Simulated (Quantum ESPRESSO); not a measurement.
# C K-edge XANES of Dy3AlC (Pm-3m), part 2 of 3

Aim: the near-edge shape at the C K edge of Dy3AlC (Pm-3m), and what the core hole does to it.

Quantum ESPRESSO 7.5; X-ray absorption near-edge structure, plane-wave PAW LDA, one-electron final states by a Lanczos continued fraction.

So far. Step 2 (Ground state of the crystal): The mesh shows no gap, so the system is treated as a metal and the core electron is put at the Fermi level (neutral cell). Step 3 (Spectrum without a core hole, C atom 5): Main maxima below 24 eV (height): 2.1 eV (1.35), 4.8 eV (1.36), 7.4 eV (1.48), 10.7 eV (2.46), 11.6 eV (1.99) and 19.6 eV (0.78). A K edge sees empty p states on the absorber.

## Step 6: The atom with a core hole

Level of this step: all-electron atom with a core hole and its PAW potential, LDA, scalar-relativistic (Quantum ESPRESSO).

The frozen core must hold the hole, so the absorber gets a data set of its own.

Input file C.lda-n-kjpaw-1sch.ld1.in:

```
&input
   title='C', zed=6., rel=1, iswitch=3, dft='PZ',
   config='1s1 2s2 2p3'
/
&inputp
   file_pseudopw='C.lda-n-kjpaw-1sch.UPF', author='',
   lpaw=.true.,
   pseudotype=3,
   lloc=-1,
   rcloc=0.9,
   which_augfun='PSQ',
   rmatch_augfun_nc=.true.,
   nlcc=.true.,
   new_core_ps=.true.,
   rcore=0.7,
   tm=.true.,
   zval=5,
   lgipaw_reconstruction=.true., use_paw_as_gipaw=.true.
/
4
2S  1  0  2.00  0.00  1.00  1.20  0.0
2S  1  0  0.00  3.00  1.00  1.20  0.0
2P  2  1  3.00  0.00  0.90  1.40  0.0
2P  2  1  0.00  0.05  0.90  1.40  0.0
```

The run is started by

```sh
$ ld1.x < C.lda-n-kjpaw-1sch.ld1.in > C.lda-n-kjpaw-1sch.ld1.out
```

Log:

```text
     [... banner and references ...]
PAW data will be used for GIPAW calculation
     --------------------------- All-electron run ----------------------------

     C
     scalar relativistic calculation

     atomic number is  6.00
     dft =PZ   lsd =0 sic =0 latt =0  beta=0.20 tr2=1.0E-14
     Exchange-correlation= PZ
                           (   1   1   0   0   0   0   0)
     mesh =1073 r(mesh) = 100.30751 a.u. xmin = -7.00 dx = 0.01250
     1 Ry =  13.60569312 eV, c = 137.03599908

     n l     nl                  e(Ry)          e(Ha)          e(eV)
     1 0     1S 1( 1.00)       -23.2328       -11.6164      -316.0979
     2 0     2S 1( 2.00)        -1.1818        -0.5909       -16.0797
     2 1     2P 1( 3.00)        -0.5717        -0.2859        -7.7784

     final scf error:  6.3E-15 reached in  32 iterations

     Etot =     -53.774043 Ry,     -26.887022 Ha,    -731.633133 eV

     Ekin =      53.372641 Ry,      26.686321 Ha,     726.171780 eV
     Encl =    -128.611913 Ry,     -64.305957 Ha,   -1749.854222 eV
     Eh   =      28.740609 Ry,      14.370304 Ha,     391.035902 eV
     Exc  =      -7.275380 Ry,      -3.637690 Ha,     -98.986593 eV

     normalization and overlap integrals

     s(1S/1S) =  1.000000  <r> =   0.2594  <r2> =    0.0906  r(max) =   0.1688
     s(1S/2S) = -0.000134
     s(2S/2S) =  1.000000  <r> =   1.4319  <r2> =    2.4901  r(max) =   1.1005
     s(2P/2P) =  1.000000  <r> =   1.4619  <r2> =    2.8072  r(max) =   0.9712

     ------------------------ End of All-electron run ------------------------

     --------------------- Generating PAW atomic setup --------------------

      Generating local potential from pseudized AE potential:
      Matching radius rcloc =   0.9000

[...]
(   1   1   0   0   0   0   0)
     mesh =1073 r(mesh) = 100.30751 a.u. xmin = -7.00 dx = 0.01250
     1 Ry =  13.60569312 eV, c = 137.03599908

     n l     nl                  e(Ry)          e(Ha)          e(eV)
[...]
final scf error:  6.3E-15 reached in  32 iterations

     Etot =     -53.774043 Ry,     -26.887022 Ha,    -731.633133 eV

     Ekin =      53.372641 Ry,      26.686321 Ha,     726.171780 eV
     Encl =    -128.611913 Ry,     -64.305957 Ha,   -1749.854222 eV
     Eh   =      28.740609 Ry,      14.370304 Ha,     391.035902 eV
     Exc  =      -7.275380 Ry,      -3.637690 Ha,     -98.986593 eV

     normalization and overlap integrals

     s(1S/1S) =  1.000000  <r> =   0.2594  <r2> =    0.0906  r(max) =   0.1688
     s(1S/2S) = -0.000134
     s(2S/2S) =  1.000000  <r> =   1.4319  <r2> =    2.4901  r(max) =   1.1005
     s(2P/2P) =  1.000000  <r> =   1.4619  <r2> =    2.8072  r(max) =   0.9712

     ------------------------ End of All-electron run ------------------------

     ---------------------- Testing the pseudopotential ----------------------

     C
     scalar relativistic calculation

     atomic number is  6.00   valence charge is  5.00
     dft = SLA  PZ   NOGX NOGC   lsd =0 sic =0 latt =0  beta=0.20 tr2=1.0E-14
     mesh =1073 r(mesh) = 100.30751 xmin = -7.00 dx = 0.01250

     n l     nl             e AE (Ry)        e PS (Ry)    De AE-PS (Ry)
     1 0     2S   1( 2.00)       -1.18184       -1.18185        0.00001
     2 1     2P   1( 3.00)       -0.57170       -0.57171        0.00000

     eps = 2.8E-17  iter =  4

     Etot =     -53.774043 Ry,     -26.887022 Ha,    -731.633133 eV
     Etotps =   -21.421566 Ry,     -10.710783 Ha,    -291.455247 eV

     Ekin =      19.252164 Ry,       9.626082 Ha,     261.939038 eV
     Encl =     -49.305716 Ry,     -24.652858 Ha,    -670.838446 eV
     Ehrt =      15.907365 Ry,       7.953682 Ha,     216.430725 eV
     Ecxc =      -7.275378 Ry,      -3.637689 Ha,     -98.986565 eV
     (Ecc =      -0.299787 Ry,      -0.149894 Ha,      -4.078811 eV)

     ---------------------- End of pseudopotential test ----------------------
```

It took 0.77 s on 1 MPI rank of Intel Xeon Platinum 8375C at 2.90GHz (Ice Lake), shared host; peak memory 0.12 GiB.

Removing the core electron and adding it to the valence shell costs the free atom 287.2 eV.

## Step 7: Supercell with XCH, C atom 5

The holes are 6.9 Å apart. The excited electron is kept in the cell, where it fills the lowest empty states and screens the hole.

Input file scf.in:

```
&control
   calculation='scf', prefix='x', pseudo_dir='../pp', outdir='tmp', tprnfor=.true.
/
&system
   ibrav=0, nat=10, ntyp=4, nbnd=50
   ecutwfc=43, ecutrho=400
   occupations='smearing', smearing='mv', degauss=0.015
/
&electrons
   conv_thr=1.0e-07, electron_maxstep=120
   mixing_beta=0.5
/
ATOMIC_SPECIES
Dy 1.0 Dy.lda-spdn-kjpaw.UPF
Al 1.0 Al.lda-nl-kjpaw.UPF
C0 1.0 C.lda-n-kjpaw-1sch.UPF
C 1.0 C.lda-n-kjpaw.UPF
CELL_PARAMETERS angstrom
  4.87033250 0.00000000 4.87033250
  0.00000000 4.87033250 4.87033250
  0.00000000 -4.87033250 4.87033250
ATOMIC_POSITIONS crystal
Dy   0.50000000 0.00000000 0.50000000
Dy   0.50000000 0.50000000 0.00000000
Dy   0.50000000 0.00000000 0.00000000
Dy   0.50000000 0.50000000 0.50000000
Dy   0.00000000 0.50000000 0.00000000
Dy   0.00000000 0.00000000 0.50000000
Al   0.00000000 0.00000000 0.00000000
Al   0.00000000 0.50000000 0.50000000
C0   0.50000000 0.25000000 0.75000000
C    0.50000000 0.75000000 0.25000000
K_POINTS automatic
5 5 5 0 0 0
```

The run is started by

```sh
$ OMP_NUM_THREADS=1 mpirun --oversubscribe --bind-to none -np 4 pw.x -nk 4 -in scf.in > scf.out
```

Log:

```text
     [... banner and references ...]
[banner, memory and clock lines left out]
using ibrav=0 with symmetry is DISCOURAGED, use correct ibrav instead

     G-vector sticks info

     bravais-lattice index     =            0
     lattice parameter (alat)  =      13.0158  a.u.
     unit-cell volume          =    1559.2022 (a.u.)^3
     number of atoms/cell      =           10
     number of atomic types    =            4
     number of electrons       =        81.00
     number of Kohn-Sham states=           50
     kinetic-energy cutoff     =      43.0000  Ry
     charge density cutoff     =     400.0000  Ry
     scf convergence threshold =      1.0E-07
     mixing beta               =       0.5000
     number of iterations used =            8  plain     mixing
     Exchange-correlation= SLA  PZ   NOGX NOGC
                           (   1   1   0   0   0   0   0)

     celldm(1)=  13.015848  celldm(2)=   0.000000  celldm(3)=   0.000000
     celldm(4)=   0.000000  celldm(5)=   0.000000  celldm(6)=   0.000000

     crystal axes: (cart. coord. in units of alat)
               a(1) = (   0.707107   0.000000   0.707107 )
               a(2) = (   0.000000   0.707107   0.707107 )
               a(3) = (   0.000000  -0.707107   0.707107 )

     reciprocal axes: (cart. coord. in units 2 pi/alat)
               b(1) = (  1.414214  0.000000 -0.000000 )
               b(2) = ( -0.707107  0.707107  0.707107 )
               b(3) = ( -0.707107 -0.707107  0.707107 )

     PseudoPot. #1 for Dy:     Pseudo is Projector augmented-wave + core cor, Zval = 11.0

     PseudoPot. #2 for Al:     Pseudo is Projector augmented-wave + core cor, Zval =  3.0

[...]
Davidson diagonalization with overlap
     ethr =  4.11E-10,  avg # of iterations =  5.1

     End of self-consistent calculation

          k = 0.0000 0.0000 0.0000 (  7391 PWs)   bands (ev):

   -37.6149 -37.5580 -37.5580 -37.5580 -37.5303 -37.5303 -14.0681 -13.7336
   -13.7336 -13.7336 -13.6868 -13.6868 -13.6868 -13.3622 -13.3622 -13.3622
   -13.1616 -13.1616 -13.1616 -13.0976 -13.0976 -13.0976 -13.0449 -13.0449
    -1.8161   1.2509   3.8259   5.0443   5.0995   5.0995   5.0995   8.3809
     8.3809   8.3809   8.6041   8.6041   9.1064   9.1064   9.1064   9.2594
     9.2594   9.2594  10.3605  10.3605  10.3605  11.0825  11.0825  11.0826
    11.4521  11.4521

     [... bands of 9 further k-points ...]

     the Fermi energy is     9.5927 ev

!    total energy              =   -3544.64796114 Ry
     total all-electron energy =   -146890.943299 Ry
     estimated scf accuracy    <       0.00000009 Ry
     smearing contrib. (-TS)   =      -0.00091922 Ry
     internal energy E=F+TS    =   -3544.64704192 Ry

     The total energy is F=E-TS. E is the sum of the following terms:
     one-electron contribution =    -125.69515430 Ry
     hartree contribution      =      97.98890932 Ry
     xc contribution           =    -382.64949268 Ry
     ewald contribution        =    -369.80353212 Ry
     one-center paw contrib.   =   -2764.48777214 Ry

     convergence has been achieved in  13 iterations

     Forces acting on atoms (cartesian axes, Ry/au):

     atom    1 type  1   force =     0.00000000    0.00000000    0.00506276
     atom    2 type  1   force =    -0.00000000    0.00000000   -0.00506276
     atom    3 type  1   force =     0.00000000    0.00506276   -0.00000000
[...]
atom    9 type  3   force =    -0.00000000   -0.00000000    0.00000000
     atom   10 type  4   force =     0.00000000   -0.00000000   -0.00000000

     Total force =     0.012401     Total SCF correction =     0.000232

     XML data file, charge density, pseudopotentials, collected wavefunctions
```

Run time: 36 s. Hardware: 4 MPI ranks; peak memory 0.37 GiB.

Energy with the hole: -1998553.097 eV, cores included.

## Step 8: Spectrum with XCH, C atom 5

The Lanczos recursion gives the spectrum without computing empty bands; each polarisation needs a run of its own on the full k mesh. xe0 is set between filled and empty states, and states below it are cut, here at the Fermi level, which holds the excited electron. The file of filecore holds the core orbital, taken from the hole-free data set.

Input file xspectra.in:

```
&input_xspectra
   calculation='xanes_dipole', edge='K'
   prefix='x', outdir='tmp', xiabs=3, xe0=9.5927
   xonly_plot=.false., x_save_file='xanes.sav'
   xniter=3000, xcheck_conv=20, xerror=0.005
   xcoordcrys=.false., xepsilon(1)=1, xepsilon(2)=0, xepsilon(3)=0
/
&plot
   xnepoint=413, xemin=-10, xemax=45, terminator=.true., cut_occ_states=.true.
   xgamma=0.4
/
&pseudos
   filecore='../C.wfc'
/
&cut_occ
   cut_desmooth=0.1, cut_stepl=0.05, cut_stepu=0.05, cut_ierror=1e-5
/
6 6 6 0 0 0
```

The run is started by

```sh
$ OMP_NUM_THREADS=1 mpirun --oversubscribe --bind-to none -np 4 xspectra.x -nk 4 -in xspectra.in > xspectra.out
```

Log:

```text
     [... banner and references ...]
Reading input_file

     calculation: xanes_dipole

     xepsilon  [cartesian coordinates]:   1.000000   0.000000   0.000000

     xonly_plot: FALSE
        => complete calculation: Lanczos + spectrum plot

     filecore (core-wavefunction file): ../C.wfc

     main plot parameters:
        cut_occ_states: TRUE
        gamma_mode:  constant
        -> using xgamma [eV]:  0.40
        xemin [eV]: -10.00
        xemax [eV]:  45.00
        xnepoint:  413
        xe0 [eV]:   9.592700 (energy zero read in input file)

     WARNING: variable ef_r is obsolete

                      Reading SCF save directory: x.save

     tmp/x.save/

     Exchange-correlation= PZ
                           (   1   1   0   0   0   0   0)

     G-vector sticks info

                           Getting the Fermi energy

     From SCF save directory:
        ehomo [eV]:    9.8874 (highest occupied level)
        elumo [eV]:   10.0263 (lowest occupied level)
        ef    [eV]:    9.8874

     -> ef (in eV) will be written in x_save_file

                           Energy zero of the spectrum

     -> ef will NOT be used as energy zero of the spectrum
       (because xe0 read in input file)

     G-vector sticks info

     bravais-lattice index     =            0
     lattice parameter (alat)  =      13.0158  a.u.
     unit-cell volume          =    1559.2022 (a.u.)^3
     number of atoms/cell      =           10
     number of atomic types    =            4
     number of electrons       =        81.00
     number of Kohn-Sham states=           50
     kinetic-energy cutoff     =      43.0000  Ry
     charge density cutoff     =     400.0000  Ry
     Exchange-correlation= PZ
                           (   1   1   0   0   0   0   0)

     celldm(1)=  13.015848  celldm(2)=   0.000000  celldm(3)=   0.000000
     celldm(4)=   0.000000  celldm(5)=   0.000000  celldm(6)=   0.000000

     crystal axes: (cart. coord. in units of alat)
               a(1) = (   0.707107   0.000000   0.707107 )
               a(2) = (   0.000000   0.707107   0.707107 )
               a(3) = (   0.000000  -0.707107   0.707107 )

     reciprocal axes: (cart. coord. in units 2 pi/alat)
               b(1) = (  1.414214  0.000000 -0.000000 )
               b(2) = ( -0.707107  0.707107  0.707107 )
               b(3) = ( -0.707107 -0.707107  0.707107 )

     PseudoPot. #1 for Dy:     Pseudo is Projector augmented-wave + core cor, Zval = 11.0

     PseudoPot. #2 for Al:     Pseudo is Projector augmented-wave + core cor, Zval =  3.0

     ../pp/C.lda-n-kjpaw-1sch.UPF
     Pseudo is Projector augmented-wave + core cor, Zval =  5.0
     Shape of augmentation charge: PSQ
     Using radial grid of 1073 points,  4 beta functions with:
                l(1) =   0
                l(2) =   0
                l(3) =   1
                l(4) =   1
     Q(r) pseudized with 0 coefficients

     ../pp/C.lda-n-kjpaw.UPF
     Pseudo is Projector augmented-wave + core cor, Zval =  4.0
     Shape of augmentation charge: PSQ
     Using radial grid of 1073 points,  4 beta functions with:
                l(1) =   0
                l(2) =   0
                l(3) =   1
                l(4) =   1
     Q(r) pseudized with 0 coefficients

     atomic species   valence    mass     pseudopotential
     Dy               11.00     1.00000     Dy( 1.00)
     Al                3.00     1.00000     Al( 1.00)
     C0                5.00     1.00000     C ( 1.00)
     C                 4.00     1.00000     C ( 1.00)

     48 Sym. Ops., with inversion, found

   Cartesian axes

     site n.     atom                  positions (alat units)
         1        Dy     tau(   1) = (   0.3535534  -0.3535534   0.7071068  )
         2        Dy     tau(   2) = (   0.3535534   0.3535534   0.7071068  )
         3        Dy     tau(   3) = (   0.3535534   0.0000000   0.3535534  )
         4        Dy     tau(   4) = (   0.3535534   0.0000000   1.0606602  )
         5        Dy     tau(   5) = (   0.0000000   0.3535534   0.3535534  )
[...]
8        Al     tau(   8) = (   0.0000000   0.0000000   0.7071068  )
         9        C0     tau(   9) = (   0.3535534  -0.3535534   1.0606602  )
        10        C      tau(  10) = (   0.3535534   0.3535534   1.0606602  )

     number of k points=   216  Marzari-Vanderbilt smearing, width (Ry)=  0.0150

     Number of k-points >= 100: set verbosity='high' to print them.

     Dense  grid:   210823 G-vectors     FFT dimensions: (  90,  90,  90)

     Smooth grid:    59535 G-vectors     FFT dimensions: (  60,  60,  60)

     The potential is recalculated from file :
     tmp/x.save/charge-density

     Starting wfcs are   94 atomic wfcs
     Checking if some PAW data can be deallocated...

               Reading core wavefunction file for the absorbing atom

     ../C.wfc successfully read

                              Attributing the PAW radii
                     for the absorbing atom [units: Bohr radius]

        PAW proj 1: r_paw(l= 0)= 1.80  (1.5*r_cut)
        PAW proj 2: r_paw(l= 0)= 1.80  (1.5*r_cut)
        PAW proj 3: r_paw(l= 1)= 2.10  (1.5*r_cut)
        PAW proj 4: r_paw(l= 1)= 2.10  (1.5*r_cut)

        NB: The calculation will not necessary use all these r_paw values.
            - For a edge in the electric-dipole approximation,
              only the r_paw(l=1) values are used.
            - For a K edge in the electric-quadrupole approximation,
              only the r_paw(l=2) values are used.

            - For a L2 or L3 edge in the electric-quadrupole approximation,

              all projectors (s, p and d) are used.

     init_gipaw_1: projectors nearly linearly dependent:
     ntyp =  4, l/n1/n2 =  1 2 1  0.99384611

                          Starting XANES calculation
                     in the electric dipole approximation

     Method of calculation based on the Lanczos recursion algorithm
        - STEP 1: Construction of a kpoint-dependent Lanczos basis,
          in which the Hamiltonian is tridiagonal (each 'iter'
          corresponds to the calculation of one more Lanczos vector)
        - STEP 2: Calculation of the cross-section as a continued fraction
          averaged over the k-points.

     ... Begin STEP 1 ...

        Radial transition matrix element(s) used in the calculation of the
        initial vector of the Lanczos basis (|tilde{phi}_abs> normalized)
        | For PAW proj. (l=1) #1: radial matrix element =   0.223614813
        | For PAW proj. (l=1) #2: radial matrix element =   0.258003909

NB: the    54 k-point are not all listed below because npool=  4
        |-------------------------------------------------------------
        ! k-point #     1:  ( 0.0000,  0.0000,  0.0000),  0.0093,   1
        |-------------------------------------------------------------
 okvan= T
        |   Norm of the initial Lanczos vector: 0.17316705E+00
        |   Estimated error at iter     20:   1.00619720
        |   Estimated error at iter     40:   0.72179308
        |   Estimated error at iter     60:   0.37700831
        |   Estimated error at iter     80:   0.21381848
        |   Estimated error at iter    100:   0.17260750
[...]
!   => CONVERGED at iter    180 with error=  0.00022360
        |-------------------------------------------------------------
        ! k-point #     2:  (-0.1179, -0.1179,  0.1179),  0.0093,   1
        |-------------------------------------------------------------
 okvan= T
        |   Norm of the initial Lanczos vector: 0.17318764E+00
[...]
!   => CONVERGED at iter    480 with error=  0.00231659
        |-------------------------------------------------------------
     [... 51 further k-points ...]
        ! k-point #    54:  (-0.5893, -0.3536,  0.8250),  0.0093,   1
        |-------------------------------------------------------------
 okvan= T
        |   Norm of the initial Lanczos vector: 0.17318459E+00
[...]
|   Estimated error at iter    440:   0.01133029
        |   Estimated error at iter    460:   0.01641270
        |   Estimated error at iter    480:   0.01020841
        !   => CONVERGED at iter    500 with error=  0.00494914

     Results of STEP 1 successfully written in x_save_file
     x_save_file name:
     ->  xanes.sav
     x_save_file version:  2

     ... End STEP 1 ...

     ... Begin STEP 2 ...

     The spectrum is calculated using the following parameters:
        xe0 [eV]:    9.5927
        the occupied states are elimintate from the spectrum
        xemin [eV]: -10.00
        xemax [eV]:  45.00
        xnepoint:  413
        constant broadening parameter [eV]:    0.400
        Core level energy [eV]:  -284.2
         (from electron binding energy of neutral atoms in X-ray data booklet)

     Cross-section successfully written in xanes.dat

     ... End STEP 2 ...

                                END JOB XSpectra
```

The job ended after 3 min (4 MPI ranks; peak memory 0.3 GiB).

The C K spectrum, C atom 5, excited-electron core hole (neutral cell) (energy from the energy zero of the input (xe0, at the border of filled and empty states); intensity scaled to a mean of 1 over the first 20 eV; the points at xe0, where the cut of filled states can leave a spike, are interpolated):

```tsv
E (eV)	intensity
-2.0	0.06
-1.4	0.07
-0.8	0.11
-0.2	0.23
0.4	0.45
1.0	0.91
1.6	1.39
2.2	0.93
2.8	0.78
3.4	1.11
4.0	1.46
4.6	0.96
5.2	1.10
5.8	1.39
6.4	2.01
7.0	1.17
7.6	0.99
8.2	1.38
8.8	1.65
9.4	1.78
10.0	2.12
10.6	1.93
11.2	1.45
11.8	0.93
12.4	0.77
13.0	0.68
13.6	0.58
14.2	0.56
14.8	0.54
15.4	0.55
16.0	0.51
16.6	0.46
17.2	0.54
17.8	0.51
18.4	0.49
19.0	0.63
19.6	0.62
20.2	0.57
20.8	0.56
21.4	0.52
22.0	0.53
22.6	0.58
23.2	0.84
23.8	1.22
24.4	1.37
25.0	0.99
25.6	0.96
26.2	1.07
26.8	1.09
27.4	1.07
28.0	0.80
28.6	0.68
29.2	0.63
29.8	0.57
30.4	0.49
31.0	0.37
31.6	0.30
```

Main maxima below 24 eV (height): 1.6 eV (1.39), 3.9 eV (1.47), 6.4 eV (2.01), 10.0 eV (2.13), 17.5 eV (0.54) and 19.2 eV (0.65). 

The total-energy difference is 284.32 eV. One term is added: -6.67 eV, since the hole is spin-paired here and a spin-polarised one costs that much less in the free atom (computed apart). The photon energy is then 277.65 eV. The functional leaves an error in such absolute values: in the free atom LDA prices this hole 2.9 eV below PBE (computed apart), and PBE is itself good to a few eV.

(Part 2 of 3 ends here.)

[Banner, clock and machine lines of the logs are left out without a mark of their own.]

[Logs are printed without paths, hosts, clocks, repeated set-up lines and the standing remarks that a program may print on its own settings, such as how far it seeks lower states.]

[Hosts, paths, dates, database ids (printed as entryN), source tags and the programs' standing remarks are cut or masked in the printed files.]

[Lists of maxima count a maximum above −3 eV only where it reaches 4 % of the highest in the window and stands out from its surroundings by 2 % of it (1.5 % where it reaches 55 %); shoulders and weaker maxima are passed over, and of the rest the first, up to two pre-edge ones and the few strongest are named.]
